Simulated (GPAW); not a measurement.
Records of electronic-structure calculations.

### Mg2Ge: optical spectrum from first principles

It takes space group Fm-3m (No. 225, cubic). Conventional cell: a = 6.378 Å, b = 6.378 Å, c = 6.378 Å, α = 90.00°, β = 90.00°, γ = 90.00°. Ge has 8 Mg at 2.76 Å nearest. Nearest to Mg lie 4 Ge at 2.76 Å. Farther neighbours are not listed.

```yaml
method: DFT, PBE, plane-wave PAW (GPAW data sets), scalar-relativistic, RPA, optical limit (and 2 further levels or steps)
program: GPAW 26.7.0
settings_of_one_run: response mesh 18×18×18, line width 0.2 eV, carrier damping 0.1 eV, local field cutoff 80 eV, cutoff 500 eV, RPA kernel
cost: 3 runs, 6.6 min in all on 1 thread of Arm Neoverse V2, shared host (the runs of this entry)
notes: The database entry behind the starting cell differs from later determinations by our own check (0.1 to 0.3 % short, probably kX units). The gap is so small that the smearing puts carriers across it; at a true gap they would be absent, and excitons are missing too. GPAW’s carrier term has the form −ωp²/(ω + i·rate)², which damps like twice the rate and fails at low energy, so the curves leave the lowest energies out. The carriers’ damping of 0.1 eV is typed, not computed; it shapes the response at the lowest energies.
main_peak_of_the_optical_conductivity_above_1_ev_first_axis: 2.89 eV
centre_of_weight_of_the_strongest_loss_peak_in_the_window_first_axis: 12.7 eV
```

At this level (PBE, RPA) Mg2Ge is a semimetal or has a tiny gap, with few carriers whose number hangs on mesh and smearing,; it reflects 49 % at 550 nm. In reflection the computed colour is faintly blue: x = 0.297, y = 0.313, luminous reflectivity 49 %.

### ZnS: optical spectrum from first principles

Symmetry: F-43m, No. 216, cubic system. Conventional cell: a = 5.404 Å, b = 5.404 Å, c = 5.404 Å, α = 90.00°, β = 90.00°, γ = 90.00°. Nearest to Zn lie 4 S at 2.34 Å. Nearest to S lie 4 Zn at 2.34 Å. Farther neighbours and most contacts between anions are not listed.

```yaml
method: DFT, LDA, plane-wave PAW (GPAW data sets), scalar-relativistic, RPA, optical limit (and 2 further levels or steps)
program: GPAW 26.7.0
settings_of_one_run: response mesh 12×12×12, line width 0.1 eV, local field cutoff 80 eV, cutoff 400 eV, RPA kernel
cost: 3 runs, 50 s in all on 1 thread of Arm Neoverse V2, shared host (the runs of this entry)
notes: The database entry behind the starting cell differs from later determinations by our own check (about 0.1 % short). In this version of GPAW the matrix elements of the optical limit are incomplete, which can lower ε − 1 by up to a tenth where first-row anions or d states rule, and shift it by more in d metals. Excitons and phonon-assisted transitions are missing; LDA gaps are as a rule too small, which pulls the onset down and ε∞ up. Distinct maxima of Im ε, read by a parabola through the highest points, lie at 4.45 eV (6.9), 5.78 eV (13), 6.26 eV (11) and 7.66 eV (6.9).
electronic_dielectric_constant_eps_infinity_mean_over_x_y_and_z_by_symmetry_where_fewer_were_run_rpa: 5.96
main_peak_of_im_epsilon_first_axis: 5.78 eV
```

At this level (LDA, RPA) ZnS has ε∞ = 5.96 and n = 2.47 at 1550 nm, and Im ε peaks at 5.8 eV. On the mesh the gap is 1.86 eV and the least direct gap 1.86 eV.

[Machine, clock and banner lines and Python warnings are left out of the logs.]

[Logs are printed without paths, hosts, clocks, repeated set-up lines and the standing remarks that a program may print on its own settings, such as how far it seeks lower states.]

[Hosts, paths, dates, database ids (printed as entryN), source tags and the programs' standing remarks are cut or masked in the printed files.]
